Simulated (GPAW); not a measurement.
# MgSe (Fm-3m): the Se K absorption edge, part 3 of 3

Aim: the near-edge shape at the Se K edge of MgSe (Fm-3m), and what the core hole does to it.

GPAW 26.7.0; X-ray absorption from dipole matrix elements to empty bands, plane-wave PAW revPBE.

So far. Step 3 (Spectrum without a core hole, Se atom 1): Main maxima below 30 eV (height): 7.2 eV (1.78), 17.2 eV (1.37), 22.8 eV (0.82) and 29.6 eV (0.96). A K edge sees empty p states on the absorber. Step 5 (Spectrum with FCH, Se atom 1): Main maxima below 28 eV (height): 6.6 eV (1.79) and 15.8 eV (1.17). 

The database entry behind the starting cell differs from later determinations by our own check (0.1 to 0.3 % short, probably kX units), so it need not match the best structure at ambient conditions.

### 9. Spectrum with FCH, Se atom 1

This attempt departs from the first core-hole run: cutoff (eV) to 200.

xas.py reads:

```python
import numpy as np
from ase import Atoms
from ase.parallel import parprint, paropen
from gpaw import GPAW, PW, FermiDirac, Mixer, MixerDif, setup_paths
from gpaw.test import gen
setup_paths.insert(0, '.')
gen('Se', name='fch1s', xcname='revPBE', corehole=(1, 0, 1), write_xml=True)
from gpaw.mpi import world
world.barrier()

atoms = Atoms('Se4Mg4',
    cell=[[0, -5.451, 0],
     [-5.451, 0, 0],
     [0, 0, -5.451]],
    scaled_positions=[[0.5, 0.5, 0.5],
     [0, 0.5, 0],
     [0.5, 0, 0],
     [0, 0, 0.5],
     [0, 0, 0],
     [0.5, 0, 0.5],
     [0, 0.5, 0.5],
     [0.5, 0.5, 0]],
    pbc=True)
atoms.calc = calc = GPAW(legacy_gpaw=True, mode=PW(200, force_complex_dtype=True), xc='revPBE', setups={0: 'fch1s'},
    kpts={'size': (4, 4, 4), 'gamma': True}, occupations=FermiDirac(0.02),
    charge=0, mixer=Mixer(0.1, 5, 50), maxiter=150,
    convergence={'density': 0.0001, 'eigenstates': 1e-6}, txt='scf.txt')
energy = atoms.get_potential_energy() + calc.get_reference_energy()
ef = calc.get_fermi_level()
out = dict(energy=energy, fermi=ef, forces=atoms.get_forces().tolist())
parprint(f'all-electron energy {energy:.4f} eV, Fermi level {ef:.4f} eV')
ev = np.array([[calc.get_eigenvalues(k, s) for k in range(len(calc.get_ibz_k_points()))] for s in range(calc.get_number_of_spins())])
out['homo'], out['lumo'], out['counts'] = ev[ev < ef].max(), ev[ev > ef].min(), sorted(set((ev < ef).sum((0, 2)).tolist()))
out['filled'] = (ev[:, 0] < ef).sum(1).tolist()

from ase.units import Ha
from gpaw.xas import dipole_matrix_elements
nb = int(calc.get_number_of_electrons() / 2) + 99
top, nb = nb, nb + 8 + nb // 12
nscf = calc.fixed_density(kpts={'size': (3, 3, 3), 'gamma': True}, nbands=nb,
    convergence={'bands': top, 'eigenstates': 5e-3}, maxiter=60, txt='nscf.txt')
cell = atoms.cell.array
ops = [cell.T @ U.T @ np.linalg.inv(cell.T) for U in nscf.wfs.kd.symmetry.op_scc]
filled = [32]  # bands filled in the ground state, by spin
E = np.arange(-6, 34, 0.1)
fwhm = np.interp(E, [4, 25], [2.33, 3.5])
Y, X, zero, highest = 0, 0, 1e9, 1e9
for spin in range(nscf.get_number_of_spins()):
    wfs = nscf.wfs
    mine = wfs.bd.get_slice()  # this rank's bands
    A = dipole_matrix_elements(wfs.setups[0])
    eps = np.zeros((wfs.kd.nibzkpts, nb))
    d = np.zeros((3, A.shape[1], wfs.kd.nibzkpts, nb), complex)
    for kpt in wfs.kpt_u:
        if kpt.s == spin and 0 in kpt.P_ani:
            eps[kpt.k, mine] = kpt.eps_n * Ha
            d[:, :, kpt.k, mine] = (kpt.weight * wfs.nspins / 2) ** 0.5 * np.inner(A, kpt.P_ani[0])
    world.sum(eps)
    world.sum(d)
    T = np.einsum('amkn,bmkn->abkn', d, d.conj()).real
    T = sum(np.einsum('ai,ijkn,bj->abkn', R, T, R) for R in ops) / len(ops)
    empty = np.ones_like(eps, bool) & (np.arange(nb) >= filled[spin])
    zero, highest = min(zero, eps[empty].min()), min(highest, eps[:, top - 1].min())
    lines = [(eps, T, empty)] if spin == 0 else lines + [(eps, T, empty)]
for eps, T, empty in lines:
    f = np.einsum('aakn->akn', T).reshape(3, -1)
    x = eps.ravel() - zero
    w = np.interp(x, E, fwhm) / 2.35482
    g = np.exp(-0.5 * ((E[:, None] - x) / w) ** 2) / (w * (2 * np.pi) ** 0.5)
    Y = Y + (f * empty.ravel()) @ g.T
    X = X + (f * ~empty.ravel()) @ g.T
out.update(E=E.round(2).tolist(), xas=Y.tolist(), xes=X.tolist(), zero=zero, valid=highest - zero, nk=len(eps), nb=nb)
for i in range(0, len(E), 10):
    parprint(f'{E[i]:7.2f}', *(f'{v:10.3e}' for v in Y[:, i]))
import json
with paropen('out.json', 'w') as f:
    json.dump(out, f)
```

Launch:

```
> OMP_NUM_THREADS=1 mpirun -n 4 gpaw python xas.py
```

Numbers of over 12 decimals in the logs are rounded to 6 here.

The program printed:

```text
Input parameters:
  convergence: {density: 0.0001,
                eigenstates: 1e-06}
  kpts: {gamma: True,
         size: (4, 4, 4)}
  maxiter: 150
  mixer: {backend: pulay,
          beta: 0.1,
          method: separate,
          nmaxold: 5,
          weight: 50}
  mode: {ecut: 200.0,
         force_complex_dtype: True,
         name: pw}
  occupations: {fixmagmom: False,
                name: fermi-dirac,
[...]
*p    :     0.357711
*d    :     0.000000
--------------------------------

Diagonalizing with gridspacing h=0.050

state   all-electron     PAW
-------------------------------
4s:      -1.097571    -1.098211
4p:      -0.642289    -0.642865
*d:                   -0.134155
*f:                   -0.020051
-------------------------------
all-electron energy -273578.6479 eV, Fermi level 5.8556 eV
[...]
32.00  8.400e-08  8.400e-08  8.400e-08
  33.00  8.473e-08  8.473e-08  8.473e-08
[key lines of the parts left out:]
Converged after 12 iterations.
Dipole moment: (-0.000000, -0.000000, -0.000000) |e|*Ang
Free energy:    -42.916131
Fermi level: 5.85564
```

Run time: 7.8 s. Hardware: 4 MPI ranks of Intel Xeon Platinum 8488C (Sapphire Rapids), shared host; peak memory 0.19 GiB.

The run finished. A setting was moved off its sound value on purpose, so it serves as a test and not as the result.

The fault put into the input: the cutoff is far too low.

This run also has another mesh (3×3×3 against 4×4×4), so the 12 % r.m.s. difference can't be laid on the changed setting alone. The highest intensity below 24 eV goes from 6.6 eV (1.79) to 6.8 eV (1.96).

| E (eV) | first run | this run |
| --- | --- | --- |
| -2.0 | 0.00 | 0.00 |
| -0.5 | 0.03 | 0.03 |
| 1.0 | 0.27 | 0.27 |
| 2.5 | 0.75 | 0.75 |
| 4.0 | 1.15 | 1.21 |
| 5.5 | 1.61 | 1.49 |
| 7.0 | 1.77 | 1.94 |
| 8.5 | 1.31 | 1.22 |
| 10.0 | 0.89 | 0.88 |
| 11.5 | 0.68 | 0.79 |
| 13.0 | 0.68 | 0.65 |
| 14.5 | 0.98 | 0.78 |
| 16.0 | 1.16 | 1.33 |
| 17.5 | 1.01 | 1.18 |
| 19.0 | 0.86 | 0.66 |
| 20.5 | 0.73 | 0.62 |
| 22.0 | 0.74 | 0.80 |
| 23.5 | 0.72 | 0.91 |
| 25.0 | 0.75 | 0.76 |
| 26.5 | 0.82 | 0.65 |
| 28.0 | 0.86 | 0.81 |

### 10. With and without the hole

Both curves are counted from their own zero, so only the shift of weight within the empty states shows.

| E (eV) | no hole | FCH |
| --- | --- | --- |
| -2.0 | 0.00 | 0.00 |
| -1.0 | 0.01 | 0.01 |
| 0.0 | 0.04 | 0.08 |
| 1.0 | 0.17 | 0.27 |
| 2.0 | 0.45 | 0.59 |
| 3.0 | 0.77 | 0.89 |
| 4.0 | 0.98 | 1.15 |
| 5.0 | 1.09 | 1.46 |
| 6.0 | 1.42 | 1.73 |
| 7.0 | 1.78 | 1.77 |
| 8.0 | 1.60 | 1.49 |
| 9.0 | 1.31 | 1.14 |
| 10.0 | 1.22 | 0.89 |
| 11.0 | 1.08 | 0.73 |
| 12.0 | 0.87 | 0.65 |
| 13.0 | 0.71 | 0.68 |
| 14.0 | 0.63 | 0.86 |
| 15.0 | 0.77 | 1.09 |
| 16.0 | 1.13 | 1.16 |
| 17.0 | 1.37 | 1.07 |
| 18.0 | 1.23 | 0.96 |
| 19.0 | 0.91 | 0.86 |
| 20.0 | 0.71 | 0.76 |
| 21.0 | 0.71 | 0.73 |
| 22.0 | 0.79 | 0.74 |
| 23.0 | 0.82 | 0.73 |
| 24.0 | 0.74 | 0.72 |
| 25.0 | 0.63 | 0.75 |
| 26.0 | 0.60 | 0.80 |
| 27.0 | 0.68 | 0.83 |
| 28.0 | 0.83 | 0.86 |
| 29.0 | 0.94 | 0.90 |

With each curve scaled to its own mean, the area from −2 to 6 eV with the hole is 5.3 against 4.2, and the centre of weight from −1 to 20 eV moves by -0.5 eV: the hole pulls the absorber's empty states down.

### 11. What came out

```yaml
absorber_and_edge: Se K, atom 1 of the ground-state input (counted from 1)
surroundings: 6 Mg at 2.73 Å (octahedral, site symmetry m-3m)
highest_intensity_below_24_ev: 6.6 eV above the zero, height 1.79
```

What this shows: The Se K edge of atom 1, with 6 Mg at 2.73 Å (octahedral, site symmetry m-3m), has its highest intensity of the first 24 eV at 6.6 eV above the zero, 1.8 times the mean level of the first 20 eV (Gaussian full width 2.33 eV up to 4 eV, rising linearly to 3.5 eV at 25 eV). With each curve scaled to its own mean, the area from −2 to 6 eV with the hole is 5.3 against 4.2, and the centre of weight from −1 to 20 eV moves by -0.5 eV: the hole pulls the absorber's empty states down. A cell with holes 3.9 Å apart changes the curve by 12 % r.m.s. (12 % after the best shift). The script folds with a Gaussian, whereas the core hole's own line is a Lorentzian, so the onset is too steep and the first peak too high. The holes are only 5.5 Å apart, so the shape is probably not converged with cell size; no larger cell was run here. The structure is a published determination, not relaxed.

[Banner, clock and machine lines of the logs are left out without a mark of their own.]

[Logs are printed without paths, hosts, clocks, repeated set-up lines and the standing remarks that a program may print on its own settings, such as how far it seeks lower states.]

[Hosts, paths, dates, database ids (printed as entryN), source tags and the programs' standing remarks are cut or masked in the printed files.]

[Lists of maxima count a maximum above −3 eV only where it reaches 4 % of the highest in the window and stands out from its surroundings by 2 % of it (1.5 % where it reaches 55 %); shoulders and weaker maxima are passed over, and of the rest the first, up to two pre-edge ones and the few strongest are named.]
